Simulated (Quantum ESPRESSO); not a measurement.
# PtSe2: valence-band photoemission, part 5 of 16

Aim: the valence spectrum of PtSe2 from He I to hard X-rays, and which orbitals make each feature.

From the literature, measured:
- Band energy, bulk type-II Dirac point on Gamma-A at kz = 0.37 c*, against Fermi level: -1.48 eV (ARPES; single crystal cleaved in situ; 20 K). “Experimental evidence of type-II Dirac fermions in PtSe2”, 2017, arxiv:1703.04242.

Quantum ESPRESSO 7.5; DFT, PBE, plane waves, ultrasoft GBRV pseudopotentials, scalar-relativistic (the session's first sound run).

So far. Step 2 (The base run: self-consistent run): The run ends at a pressure of 6.88 GPa, with forces up to 0.56 eV/Å. Step 4 (Projected DOS and spectra): The DOS is smeared over a finite mesh, so a small value at the Fermi level depends on both. At the Fermi level the DOS is 0.73 states/eV a cell, and on the broadened curves Se 4p holds 57 % of the total there.

The database entry behind the starting cell has ideal inner coordinates that were not refined, so it need not match the best structure at ambient conditions.

## 5. The base run: bands (continued)

Electronic bands along the path, in eV, zero at the Fermi level; # counts the bands kept:

```
    point     #6     #7     #8     #9    #10    #11   #12   #13
        Γ  -2.66  -1.14  -1.14   0.33   1.39   1.39  3.54  4.14
  halfway  -3.55  -2.20  -1.90  -1.36   1.23   1.74  4.73  6.34
        M  -3.62  -3.59  -3.51  -3.06   0.60   2.29  4.72  5.77
  halfway  -3.65  -3.35  -2.92  -1.84   0.30   1.00  4.36  6.59
        K  -3.87  -2.76  -1.92  -1.92  -0.05  -0.05  4.00  7.55
  halfway  -3.58  -2.62  -2.33  -0.54   0.59   1.53  5.04  6.49
        Γ  -2.66  -1.14  -1.14   0.33   1.39   1.39  3.54  4.14
  halfway  -2.73  -1.38  -1.38  -0.84   1.81   1.81  4.02  5.30
        A  -3.02  -1.78  -1.58  -1.58   2.24   2.24  4.74  6.26
  halfway  -3.43  -1.65  -1.56  -1.42   0.52   1.10  4.36  6.03
        L  -3.60  -3.31  -2.93  -1.45   0.92   1.46  4.50  4.71
  halfway  -3.67  -3.66  -2.54  -2.24   1.36   1.90  5.16  5.75
        H  -4.26  -3.76  -2.60  -2.60   1.93   1.93  6.47  7.23
  halfway  -3.45  -1.91  -1.65  -1.58   0.15   1.33  5.28  6.09
        A  -3.02  -1.78  -1.58  -1.58   2.24   2.24  4.74  6.26
jump to L  -3.60  -3.31  -2.93  -1.45   0.92   1.46  4.50  4.71
  halfway  -3.61  -3.37  -3.29  -2.32   1.32   1.57  3.90  5.17
        M  -3.62  -3.59  -3.51  -3.06   0.60   2.29  4.72  5.77
jump to H  -4.26  -3.76  -2.60  -2.60   1.93   1.93  6.47  7.23
  halfway  -3.89  -3.42  -2.33  -2.33   0.93   0.93  5.13  7.56
        K  -3.87  -2.76  -1.92  -1.92  -0.05  -0.05  4.00  7.55
```

Of the bands kept, 3 cross the Fermi level on this path.

## 6. With spin–orbit coupling: self-consistent run

This step: DFT, PBE, plane waves, norm-conserving PseudoDojo pseudopotentials, with spin-orbit coupling (Quantum ESPRESSO 7.5).

Spin–orbit coupling splits and shifts levels of heavy atoms, so the bands are solved again with spinors.

Input file scf.in:

```
&control
  calculation = 'scf'
  prefix = 'pes'
  outdir = './tmp'
  pseudo_dir = './pp'
  tprnfor = .true.
  tstress = .true.
/
&system
  ibrav = 0
  nat = 3
  ntyp = 2
  ecutwfc = 86.0
  ecutrho = 344.0
  occupations = 'smearing'
  nbnd = 70
  smearing = 'fd'
  degauss = 0.00147
  noncolin = .true.
  lspinorb = .true.
/
&electrons
  conv_thr = 1.8e-08
  mixing_beta = 0.5
  electron_maxstep = 120
/
ATOMIC_SPECIES
Pt 195.0840 Pt.upf
Se 78.9710 Se.upf
CELL_PARAMETERS angstrom
 3.724000000 0.000000000 0.000000000
 -1.862000000 3.225078604 0.000000000
 0.000000000 0.000000000 5.062000000
ATOMIC_POSITIONS crystal
Pt 0.000000000 0.000000000 0.000000000
Se 0.666666667 0.333333333 0.750000000
Se 0.333333333 0.666666667 0.250000000
K_POINTS automatic
12 12 6 0 0 0
```

Started as:

```bash
$ OMP_NUM_THREADS=1 mpirun -n 4 pw.x -nk 4 -in scf.in > scf.out
```

Output:

```text
[banner, memory and clock lines left out]
Program PWSCF v.7.5 starts

          URL

     Message from routine setup:
     using ibrav=0 with symmetry is DISCOURAGED, use correct ibrav instead

     G-vector sticks info

     bravais-lattice index     =            0
     lattice parameter (alat)  =       7.0373  a.u.
     unit-cell volume          =     410.2690 (a.u.)^3
     number of atoms/cell      =            3
     number of atomic types    =            2
     number of electrons       =        50.00
     number of Kohn-Sham states=           70
     kinetic-energy cutoff     =      86.0000  Ry
     charge density cutoff     =     344.0000  Ry
     scf convergence threshold =      1.8E-08
     mixing beta               =       0.5000
     number of iterations used =            8  plain     mixing
     Exchange-correlation= PBE
                           (   1   4   3   4   0   0   0)
     Non magnetic calculation with spin-orbit

     celldm(1)=   7.037340  celldm(2)=   0.000000  celldm(3)=   0.000000
     celldm(4)=   0.000000  celldm(5)=   0.000000  celldm(6)=   0.000000

     crystal axes: (cart. coord. in units of alat)
               a(1) = (   1.000000   0.000000   0.000000 )
               a(2) = (  -0.500000   0.866025   0.000000 )
               a(3) = (   0.000000   0.000000   1.359291 )

     reciprocal axes: (cart. coord. in units 2 pi/alat)
               b(1) = (  1.000000  0.577350 -0.000000 )
               b(2) = (  0.000000  1.154701  0.000000 )
               b(3) = (  0.000000 -0.000000  0.735678 )

     PseudoPot. # 1 for Pt read from file:
     ./pp/Pt.upf
     Pseudo is Norm-conserving + core correction, Zval = 18.0
     Generated using ONCVPSP code by D. R. Hamann
     Using radial grid of 1374 points, 14 beta functions with:
                l(1) =   0
                l(2) =   0
                l(3) =   1
                l(4) =   1
                l(5) =   1
                l(6) =   1
                l(7) =   2
                l(8) =   2
                l(9) =   2
               l(10) =   2
               l(11) =   3
               l(12) =   3
               l(13) =   3
               l(14) =   3

     PseudoPot. # 2 for Se read from file:
     ./pp/Se.upf
     Pseudo is Norm-conserving + core correction, Zval = 16.0
     Generated using ONCVPSP code by D. R. Hamann
     Using radial grid of 1214 points, 10 beta functions with:
                l(1) =   0
                l(2) =   0
                l(3) =   1
                l(4) =   1
                l(5) =   1
                l(6) =   1
                l(7) =   2
                l(8) =   2
                l(9) =   2
               l(10) =   2

     atomic species   valence    mass     pseudopotential
     Pt               18.00   195.08400     Pt( 1.00)
     Se               16.00    78.97100     Se( 1.00)

     12 Sym. Ops., with inversion, found

   Cartesian axes

     site n.     atom                  positions (alat units)
         1        Pt     tau(   1) = (   0.0000000   0.0000000   0.0000000  )
         2        Se     tau(   2) = (   0.5000000   0.2886751   1.0194683  )
         3        Se     tau(   3) = (  -0.0000000   0.5773503   0.3398228  )

     number of k points=   100  Fermi-Dirac smearing, width (Ry)=  0.0015

     Number of k-points >= 100: set verbosity='high' to print them.

     Dense  grid:    44151 G-vectors     FFT dimensions: (  45,  45,  60)

     Initial potential from superposition of free atoms

     starting charge      49.9997, renormalised to      50.0000
     Starting wfcs are   56 randomized atomic wfcs +   14 random wfcs

     per-process dynamical memory:   375.9 Mb

     Self-consistent Calculation

     iteration #  1     ecut=    86.00 Ry     beta= 0.50
     Davidson diagonalization with overlap
     ethr =  1.00E-02,  avg # of iterations =  6.1

     Threshold (ethr) on eigenvalues was too large:
     Diagonalizing with lowered threshold

     Davidson diagonalization with overlap
     ethr =  6.13E-04,  avg # of iterations =  1.5

     total energy              =    -746.42757310 Ry
     estimated scf accuracy    <       0.30388066 Ry

     iteration #  2     ecut=    86.00 Ry     beta= 0.50
     Davidson diagonalization with overlap
     ethr =  6.08E-04,  avg # of iterations =  2.5

     total energy              =    -746.47931199 Ry
     estimated scf accuracy    <       0.54267052 Ry

     iteration #  3     ecut=    86.00 Ry     beta= 0.50
     Davidson diagonalization with overlap
     ethr =  6.08E-04,  avg # of iterations =  2.1

     total energy              =    -746.56263854 Ry
     estimated scf accuracy    <       0.00460640 Ry

     iteration #  4     ecut=    86.00 Ry     beta= 0.50
     Davidson diagonalization with overlap
     ethr =  9.21E-06,  avg # of iterations =  8.3

     total energy              =    -746.56298436 Ry
     estimated scf accuracy    <       0.00069361 Ry

     iteration #  5     ecut=    86.00 Ry     beta= 0.50
     Davidson diagonalization with overlap
     ethr =  1.39E-06,  avg # of iterations =  2.1

     total energy              =    -746.56302755 Ry
     estimated scf accuracy    <       0.00002367 Ry

     iteration #  6     ecut=    86.00 Ry     beta= 0.50
     Davidson diagonalization with overlap
     ethr =  4.73E-08,  avg # of iterations =  2.1

     total energy              =    -746.56303313 Ry
     estimated scf accuracy    <       0.00000370 Ry

     iteration #  7     ecut=    86.00 Ry     beta= 0.50
     Davidson diagonalization with overlap
     ethr =  7.40E-09,  avg # of iterations =  2.0

     total energy              =    -746.56303388 Ry
     estimated scf accuracy    <       0.00000009 Ry

     iteration #  8     ecut=    86.00 Ry     beta= 0.50
     Davidson diagonalization with overlap
     ethr =  1.74E-10,  avg # of iterations =  3.9

     End of self-consistent calculation

     Number of k-points >= 100: set verbosity='high' to print the bands.

     the Fermi energy is    13.9422 ev

!    total energy              =    -746.56303390 Ry
     estimated scf accuracy    <          6.5E-09 Ry
     smearing contrib. (-TS)   =      -0.00009371 Ry
     internal energy E=F+TS    =    -746.56294020 Ry

     The total energy is F=E-TS. E is the sum of the following terms:
     one-electron contribution =    -361.30543816 Ry
     hartree contribution      =     197.21344418 Ry
     xc contribution           =    -144.57077388 Ry
     ewald contribution        =    -437.90017235 Ry

     convergence has been achieved in   8 iterations

     Forces acting on atoms (cartesian axes, Ry/au):

     atom    1 type  1   force =    -0.00000000    0.00000000    0.00000000
     atom    2 type  2   force =    -0.00000000   -0.00000000   -0.02271286
     atom    3 type  2   force =    -0.00000000   -0.00000000    0.02271286

     Total force =     0.032121     Total SCF correction =     0.000214

     Computing stress (Cartesian axis) and pressure

          total   stress  (Ry/bohr**3)                   (kbar)     P=       75.00
   0.00055341  -0.00000000   0.00000000           81.41       -0.00        0.00
  -0.00000000   0.00055341   0.00000000           -0.00       81.41        0.00
   0.00000000   0.00000000   0.00042277            0.00        0.00       62.19

     XML data file, charge density, pseudopotentials, collected wavefunctions

                                        0.00s GPU  (    1043 calls)
```

The job ended after 6.2 min (4 MPI ranks of Arm Neoverse V2, shared host).

This step gave:

* free energy: -10157.5075 eV
* Fermi energy: 13.94 eV
* pressure: 7.5 GPa

The run ends at a pressure of 7.50 GPa, with forces up to 0.58 eV/Å.

[end of part 5 of 16]

[Logs are printed without paths, hosts, clocks, repeated set-up lines and the standing remarks that a program may print on its own settings, such as how far it seeks lower states.]

[Hosts, paths, dates, database ids (printed as entryN), source tags and the programs' standing remarks are cut or masked in the printed files.]

[Maps of the electrostatic potential energy from the unnamed code leave out the sawtooth potential of an applied field or a dipole correction, so their vacuum need not be flat; work functions include it.]

[Peak lists hold at most the 14 tallest peaks of each spectrum; further lines can be left out.]
